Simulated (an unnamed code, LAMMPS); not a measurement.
# Settings and their price: amorphous SiO1.9 (78 atoms)

Density of this cell: 2.26 g/cm³. The cell holds 78 atoms: 27 Si and 51 O. Cell: a = 10.502 Å, b = 10.502 Å, c = 10.502 Å, α = 90.0°, β = 90.0°, γ = 90.0°. 78 atoms (27 Si, 51 O) placed at random at 2.26 g/cm³, melted at 5000 K for 10 ps at fixed volume with the Tersoff Si-O potential (Munetoh et al., Comput. Mater. Sci. 39, 334 (2007)). Quenched from 5000 K to 500 K at 20 K/ps and fixed volume, annealed at 2000 K for 50 ps, held 5 ps.

Geometry: as built.

Reference run: Kohn-Sham DFT, PBE, PAW (set soft_2), plane waves (unnamed code), cutoff 420 eV, Γ point, fermi-dirac smearing of 0.025 eV.

```
r.m.s. force component                           : 1.658 eV/Å
pressure                                         : 2.058 GPa
spacing of highest filled and lowest empty level : 0.0938 eV
SCF cycles                                       : 17
time                                             : 3.8 min on 4 threads of Arm Neoverse V1, shared host
```

Variants, in no order:
A. functional r2SCAN (500 eV)
B. cutoff 200 eV
C. functional RPBE
D. support functions medium
E. dispersion D3(BJ)+ATM

Q: Order the variants from the smallest to the largest r.m.s. change of the forces.

D, E, C, A, B.

```
                      variant  Δ force, r.m.s. (meV/Å)  share of r.m.s. force (%)
  D. support functions medium                    0.713                      0.043
     E. dispersion D3(BJ)+ATM                     17.2                       1.04
           C. functional RPBE                     69.4                       4.19
A. functional r2SCAN (500 eV)                      178                       10.7
             B. cutoff 200 eV                      349                       21.0
```

[Logs are printed without paths, hosts, clocks, repeated set-up lines and the standing remarks that a program may print on its own settings, such as how far it seeks lower states.]

[Hosts, paths, dates, database ids (printed as entryN), source tags and the programs' standing remarks are cut or masked in the printed files.]
